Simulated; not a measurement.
# LiH (Fm-3m): a sound gap and some common mistakes

How do typical input mistakes show in the output? The test case is LiH (Fm-3m).

Calculated with an electronic-structure code; DFT, PBE, plane waves, PAW.

The database entry behind the starting cell differs from later determinations by our own check (the deuteride, about 0.2 % short), so it need not match the best structure at ambient conditions.

**1. The starting structure**

Symmetry: Fm-3m, No. 225, cubic system. The conventional cell has a = 4.074 Å, b = 4.074 Å, c = 4.074 Å, α = 90.00°, β = 90.00°, γ = 90.00°. Nearest to Li lie 6 H at 2.04 Å. Nearest to H lie 6 Li at 2.04 Å. Farther neighbours are not listed.

The cell and positions come from the Crystallography Open Database and are kept as given unless a step says otherwise. The default PAW set here is soft_2. Its files were made with PBE.

**2. The sound run: PBE bands**

The cheap functional maps the bands first; the places of the edges decide which points the dearer methods must see.

Contents of input.yaml:

```yaml
crystal:
  lattice:
    - [0.0, 2.03675, 2.03675]
    - [2.03675, 0.0, 2.03675]
    - [2.03675, 2.03675, 0.0]
  atoms:
    - { symbol: Li, position: [0.0, 0.0, 0.0] }
    - { symbol: H, position: [0.5, 0.5, 0.5] }
kpoints:
  mp_grid: { grid: [10, 10, 10] }
  band_path:
    path:
      - [[0.0, 0.0, 0.0], [0.5, 0.0, 0.5], [0.625, 0.25, 0.625]]
      - [[0.375, 0.375, 0.75], [0.0, 0.0, 0.0], [0.5, 0.5, 0.5], [0.5, 0.25, 0.75], [0.5, 0.0, 0.5]]
    npoints: 10
hamiltonian:
  xc: pbe
scf:
  occupations: { method: fermi_dirac, width: 0.02 }
  n_extra_bands: 4
output:
  eigenvalues: true
  write_density: true
  write_potential: true
  elf: true
  volumetric_format: npy
```

On the command line:

```bash
> dft run input.yaml --threads 3 --pin off --max-ram 92160MiB --backend cuda --events-out ev --progress --plain --runs-dir out --devices 1 --max-vram 13GiB  # rebuilt from the run's record
```

Numbers of over 12 decimals in the logs are rounded to 6 here.

The program printed:

```text
scf.n_extra_bands = 4 over 2 filled bands (N_el = 4.0): the run solves 6 bands
GPUs: using 1 of 1 available (devices: 1).
Engine: dft, x86_64-unknown-linux-gnu
Pseudopotentials: kind: paw
Pseudopotential: Li, paw, valence charge 3, recommended cutoff 420 eV (normal), Li.paw
Pseudopotential: H, paw, valence charge 1, recommended cutoff 420 eV (normal), H.paw
Functional definition: PBE
  parameter kappa = 0.804
  parameter beta = 0.066725
  exchange = pbe_x(kappa = kappa, mu = beta*pi^2/3)
  correlation = pbe_c(beta = beta)
device memory: the entry about to start is reckoned to put 0.9 GiB on a device that reports 30.7 GiB free (of which the cap on the GPU budget leaves the run 13.0 GiB)
GPU FFT provider: cuFFT
GPU libraries: cuBLAS 13.8.2, cuFFT 12.4.0, cuSOLVER 12.3.4
Crystal: 2 atoms, lattice volume = 16.898 Å³
Basis set: ecut = 420 eV, 331 PW (Γ)
Bands: 6, of which v1, the nominal top of the filled ones, is band 2 counted from 1 (1 counted from 0)
Symmetry: 48 space group operations
Space group: Fm-3m (ITA 225), of the structure as read, at distance tolerance 2.6e-5 Å
k-points: 47 of 1000
Non-local potential: Li, projectors of the file, l = 0: 3, l = 1: 2, l = 2: 1
Non-local potential: H, projectors of the file, l = 0: 2, l = 1: 1
PAW form: soft (Blöchl's): semilocal exchange-correlation on the pseudo side does not see the compensation charge
PAW one-centre angular grid: Li, 110 points (default); XC on 64 Gauss nodes
PAW one-centre angular grid: H, 110 points (default); XC on 64 Gauss nodes
Initial density: superposition of atomic densities (neutral atoms: chi_scale 0, normalization atom), corrected by the library's trained network
Initial wavefunctions: pseudopotential atomic-orbital guess
GPU buffer pool allocated for 8000 grid points (all kernels)
GPU transforms: local potential and band sums: pruned to the plane-wave sphere, on 20×20×20
Functional: x = pbe(κ = 0.804, μ = 0.219515), c = pbe(β = 0.066725)
SCF iter   1: F=—  HF=-221.387340 eV  |F-HF|=—  |Δ(HF+E_count)|=         —  Δρ=9.20e-4  dr2=7.06e-5  ethr=1.77e-3  ⟨swp⟩=5.0  Hψ=2381  notcnv=0
preconditioner: auto → none  [insulator: Δε(μ)=3.006 eV  Ē_g=13.716 eV  σ=0.020 eV  W_gap=1.00  n_scr=0 (ndim 8)  ℏωp=12.8 eV  f_vac=0.000  D(μ)=0.00/eV (n_scr^D=0)  ε∞_Penn≈1.9]
SCF iter   2: F=—  HF=-221.387400 eV  |F-HF|=—  |Δ(HF+E_count)|=   5.96e-5  Δρ=3.88e-4  dr2=1.11e-5  ethr=1.76e-6  ⟨swp⟩=1.8  Hψ=695  notcnv=0
SCF iter   3: F=—  HF=-221.387417 eV  |F-HF|=—  |Δ(HF+E_count)|=   1.68e-5  Δρ=5.82e-5  dr2=3.79e-7  ethr=2.77e-7  ⟨swp⟩=2.0  Hψ=329  notcnv=0
iter 4 did not close the SCF: its close was put off for the readings that it lacked (scf_convergence_deferred on its scf_iter line)
SCF iter   4: F=-221.387418 eV  HF=-221.387418 eV  |F-HF|=4.27e-9  |Δ(HF+E_count)|=   8.19e-7  Δρ=7.46e-6  dr2=6.29e-9  ethr=9.46e-9  ⟨swp⟩=2.0  Hψ=329  notcnv=0
iter 5 did not close the SCF: its close was put off for the readings that it lacked (scf_convergence_deferred on its scf_iter line)
SCF iter   5: F=-221.387418 eV  HF=-221.387418 eV  |F-HF|=4.46e-11  |Δ(HF+E_count)|=   2.11e-9  Δρ=1.17e-6  dr2=1.03e-10  ethr=1.57e-10  ⟨swp⟩=2.0  Hψ=366  notcnv=0
SCF iter   6: F=-221.387418 eV  HF=-221.387418 eV  |F-HF|=6.54e-13  |Δ(HF+E_count)|=  9.04e-11  Δρ=1.15e-7  dr2=2.33e-12  ethr=2.56e-12  ⟨swp⟩=1.0  Hψ=799  notcnv=0
SCF 1 converged in 6 iterations: F = -221.387418 eV  dr2 = 2.33e-12
[...]
device memory: the entry about to start is reckoned to put 0.5 GiB on a device that reports 37.0 GiB free (of which the cap on the GPU budget leaves the run 13.0 GiB)
NSCF: frozen V_eff on 62 k-points, pencils in batches of 32, up to order 32
SCF converged after 6 iterations
Free energy (F): -221.387418 eV
Harris-Foulkes:  -221.387418 eV  (|F-HF|=6.54e-13)
Internal energy: -221.387418 eV  (E = F + TS)
E sigma→0 (E₀):  -221.387418 eV
Fermi energy:    1.995396 eV
--- Per-component energies (eV) ---
  E_band       = -91.087112
  E_kinetic    = 35.604327
  E_local      = -126.380224  (includes V_loc(G=0)·N_el)
  E_nonlocal   = -31.778872
  E_hartree    = 35.368355
  E_xc         = -20.073283
  E_vxc        = -25.907131  (∫ρ·V_xc dr)
  E_paw        = -21.533772  (= ΣΔE_a)
  E_vpaw       = -13.360894  (= ΣTr[D̂ρ^β])
  E_aug_tail   = -0.001031  (compensation charges beyond the density's cutoff)
  E_ewald      = -92.592916
  E_smearing   = -0.000000  (= −TS)
  E_closure    = -0.000000  (closes the sum)
  Σ components = -221.387418   (vs F -221.387418, Δ=0.00e0)
--- Band table (eV; the first three rows and the last of 47) ---
  k-point 0: bands = ["-43.8334", "-4.7739", "15.9629", "17.8814", "17.8814", "17.8814"]
  k-point 1: bands = ["-43.8298", "-4.5997", "14.6160", "16.8763", "17.5123", "17.5123"]
  k-point 2: bands = ["-43.8202", "-4.0899", "11.5251", "15.6231", "16.9129", "16.9129"]
  k-point 46: bands = ["-43.7830", "0.2989", "4.9236", "6.6799", "11.8033", "17.5356"]
```

Wall time 4.8 s (1 × NVIDIA H100 80GB HBM3 (shared by 6 runs) with 3 threads of AMD EPYC 7R13 (Zen 3), shared host); peak memory 0.86 GiB.

Reading the cycles: dr2 is the Hartree energy of the density residual (eV), the measure of convergence; HF is the Harris–Foulkes estimate of the energy, which meets the free energy F at convergence.

This step gave:

- filled bands: 2
- gap: 3.020 eV
- valence top at: X
- conduction bottom at: X
- least direct gap: 3.020 eV

The gap is direct, at (0.500, 0.000, 0.500).

**3. Faulty input 1**

input.yaml, the sections that differ from step 2:

```yaml
kpoints:
  mp_grid: { grid: [10, 10, 10] }
  band_path:
    path:
      - [0.0, 0.0, 0.0]
      - [0.5, 0.0, 0.5]
      - [0.625, 0.25, 0.625]
      - [0.375, 0.375, 0.75]
      - [0.5, 0.5, 0.5]
      - [0.5, 0.25, 0.75]
    npoints: 1
scf:
  occupations: { method: fermi_dirac, width: 0.02 }
  n_extra_bands: 4
  max_iter: 60
output:
  eigenvalues: true
basis:
  ecutwfc: 100
# crystal, hamiltonian: as in step 2
```

The program printed:

```text
Warning: basis.ecutwfc = 100 eV is below the records' recommended 420 eV, and the density's cutoff is lower with it unless basis.ecutrho_ratio is high enough to keep the records' density cutoff: compare with a run at a higher cutoff
[...]
GPUs: using 1 of 1 available (devices: 1).
[...]
GPU FFT provider: cuFFT
GPU libraries: cuBLAS 13.8.2, cuFFT 12.4.0, cuSOLVER 12.3.4
Crystal: 2 atoms, lattice volume = 16.898 Å³
Basis set: ecut = 100 eV, 51 PW (Γ)
Bands: 6, of which v1, the nominal top of the filled ones, is band 2 counted from 1 (1 counted from 0)
Symmetry: 48 space group operations
[...]
k-points: 47 of 1000
[...]
GPU buffer pool allocated for 1000 grid points (all kernels)
GPU transforms: local potential and band sums: the whole-box path, slower on large boxes, on 9×9×9 (no pruned transform is built for box sides of 9 points)
[...]
SCF iter   1: F=—  HF=-215.151126 eV  |F-HF|=—  |Δ(HF+E_count)|=         —  Δρ=6.72e-2  dr2=2.24e-1  ethr=1.77e-3  ⟨swp⟩=4.0  Hψ=1871  notcnv=0
[...]
SCF iter   6: F=-214.403076 eV  HF=-214.403076 eV  |F-HF|=1.58e-10  |Δ(HF+E_count)|=   1.26e-8  Δρ=1.23e-6  dr2=1.82e-10  ethr=9.98e-10  ⟨swp⟩=1.0  Hψ=740  notcnv=0
SCF 1 converged in 6 iterations: F = -214.403076 eV  dr2 = 1.82e-10
[...]
NSCF: frozen V_eff on 6 k-points
SCF converged after 6 iterations
Free energy (F): -214.403076 eV
[...]
Internal energy: -214.403076 eV  (E = F + TS)
E sigma→0 (E₀):  -214.403076 eV
Fermi energy:    2.206986 eV
[...]
--- Band table (eV; the first three rows and the last of 47) ---
[...]
```

Wall time 4 s (1 × NVIDIA H100 80GB HBM3 (shared by 6 runs) with 3 threads); peak memory 0.85 GiB; 6 s of CPU time.

It printed:

- Fermi energy: 2.207 eV
- gap: 2.683 eV
- least direct gap: 2.683 eV

Q: What is the fault?

The run ended normally, though the input holds a fault or crude settings.

The fault: cutoff far too low. The basis can't hold the pseudo-orbitals, so levels and energy are far off. The gap by band count reads 2.68 eV against 3.02 eV.

**4. Faulty input 2**

input.yaml, the sections that differ from step 3:

```yaml
kpoints:
  mp_grid: { grid: [1, 1, 1] }
scf:
  occupations: { method: fermi_dirac, width: 0.02 }
  n_extra_bands: 4
output:
  eigenvalues: true
  write_density: true
  write_potential: true
  elf: true
  volumetric_format: npy
# crystal, hamiltonian: as in step 3
# basis: removed
```

The program printed:

```text
[...]
GPUs: using 1 of 1 available (devices: 1).
[...]
GPU FFT provider: cuFFT
GPU libraries: cuBLAS 13.8.2, cuFFT 12.4.0, cuSOLVER 12.3.4
Crystal: 2 atoms, lattice volume = 16.898 Å³
Basis set: ecut = 420 eV, 331 PW (Γ)
Bands: 6, of which v1, the nominal top of the filled ones, is band 2 counted from 1 (1 counted from 0)
Symmetry: 48 space group operations
[...]
k-points: 1
[...]
GPU buffer pool allocated for 8000 grid points (all kernels)
[...]
SCF iter   1: F=—  HF=-227.520474 eV  |F-HF|=—  |Δ(HF+E_count)|=         —  Δρ=5.06e-2  dr2=3.65e-1  ethr=1.77e-3  ⟨swp⟩=4.0  Hψ=46  notcnv=0
[...]
SCF iter   6: F=-227.408358 eV  HF=-227.408358 eV  |F-HF|=3.49e-11  |Δ(HF+E_count)|=   1.96e-9  Δρ=7.55e-7  dr2=3.63e-11  ethr=6.11e-11  ⟨swp⟩=1.0  Hψ=17  notcnv=0
SCF 1 converged in 6 iterations: F = -227.408358 eV  dr2 = 3.63e-11
[...]
SCF converged after 6 iterations
Free energy (F): -227.408358 eV
[...]
Internal energy: -227.408358 eV  (E = F + TS)
E sigma→0 (E₀):  -227.408358 eV
Fermi energy:    4.850134 eV
[...]
--- Band table (eV) ---
[...]
```

Elapsed: 2.3 s, on 1 × NVIDIA H100 80GB HBM3 (shared by 6 runs) with 3 threads; peak memory 0.82 GiB.

It printed:

| Property | Result |
| --- | --- |
| Fermi energy | 4.850 eV |
| gap | 20.36 eV |
| least direct gap | 20.36 eV |

**Question.** What is wrong here?

The run ended normally, though the input holds a fault or crude settings.

The fault: gap read at the zone centre alone. One k point gives a poor density, and only the levels at Γ. The gap by band count reads 20.36 eV against 3.02 eV.

**5. Faulty input 3**

input.yaml, the sections that differ from step 4:

```yaml
kpoints:
  mp_grid: { grid: [10, 10, 10] }
  band_path:
    path:
      - [0.0, 0.0, 0.0]
      - [0.5, 0.0, 0.5]
      - [0.625, 0.25, 0.625]
      - [0.375, 0.375, 0.75]
      - [0.5, 0.5, 0.5]
      - [0.5, 0.25, 0.75]
    npoints: 1
scf:
  occupations: { method: fermi_dirac, width: 0.05 }
  n_extra_bands: 4
  max_iter: 60
total_charge: 2
# crystal, hamiltonian, output: as in step 4
```

The program printed:

```text
[...]
GPUs: using 1 of 1 available (devices: 1).
[...]
GPU FFT provider: cuFFT
GPU libraries: cuBLAS 13.8.2, cuFFT 12.4.0, cuSOLVER 12.3.4
Crystal: 2 atoms, lattice volume = 16.898 Å³
Basis set: ecut = 420 eV, 331 PW (Γ)
Bands: 5, of which v1, the nominal top of the filled ones, is band 1 counted from 1 (0 counted from 0)
Symmetry: 48 space group operations
[...]
k-points: 47 of 1000
[...]
GPU buffer pool allocated for 8000 grid points (all kernels)
[...]
SCF iter   1: F=—  HF=-225.472274 eV  |F-HF|=—  |Δ(HF+E_count)|=         —  Δρ=3.52e-1  dr2=1.30e1  ethr=1.77e-3  ⟨swp⟩=4.0  Hψ=2313  notcnv=0
[...]
SCF iter   6: F=-218.750688 eV  HF=-218.750688 eV  |F-HF|=4.57e-9  |Δ(HF+E_count)|=   1.47e-8  Δρ=9.67e-7  dr2=8.34e-11  ethr=6.16e-10  ⟨swp⟩=2.0  Hψ=1653  notcnv=0
SCF 1 converged in 6 iterations: F = -218.750688 eV  dr2 = 8.34e-11
[...]
WARN: The output density's exchange-correlation potential varies sharply where the density is thin. Do not read a vacuum level from v_tot or v_xc, or from such a field of the output density. On a cell that repeats whose density bears no net charge and no dipole along the vacuum's axis use v_es (v_loc + v_h of the components); under efield.dipole_correction with no amplitude use v_es + v_field, which holds any externa [...]
SCF converged after 6 iterations
Free energy (F): -218.750688 eV
[...]
Internal energy: -218.750688 eV  (E = F + TS)
E sigma→0 (E₀):  -218.750688 eV
Fermi energy:    -20.214683 eV
[...]
--- Band table (eV; the first three rows and the last of 47) ---
[...]
```

Run time: 4 s. Hardware: 1 × NVIDIA H100 80GB HBM3 (shared by 6 runs) with 3 threads; peak memory 0.89 GiB.

It printed:

| Item | Value |
| --- | --- |
| Fermi energy | -20.21 eV |
| gap | 40.33 eV |
| least direct gap | 40.38 eV |

Question: What is the fault?

The run ended normally, though the input holds a fault or crude settings.

The fault: a charged cell. The added or removed charge fills or empties states, and the cell is no longer the neutral crystal; it is another system. The gap by band count reads 40.33 eV against 3.02 eV.

**6. Results**

| Item | Value |
| --- | --- |
| sound run | gap 3.02 eV |
| cutoff far too low | converged, gap 2.68 eV |
| gap read at the zone centre alone | converged, gap 20.36 eV |
| a charged cell | converged, gap 40.33 eV |

What this shows: 3 of the 3 faulty inputs ran to the end and printed a gap: a normal exit is no proof of a sound input, and warnings, forces and pressure in the log are worth a look.

[Paths, hosts, dates, memory and timing lines, banners, echoed tables and standing remarks are left out of the program output.]

[Logs are printed without paths, hosts, clocks, repeated set-up lines and the standing remarks that a program may print on its own settings, such as how far it seeks lower states.]

[Runs of the session that timed out or met a known fault of the program may be left out.]

[Cells called generated may have been cut or substituted from an entry of the Crystallography Open Database or the Materials Project.]

[Hosts, paths, dates, database ids (printed as entryN), source tags and the programs' standing remarks are cut or masked in the printed files.]
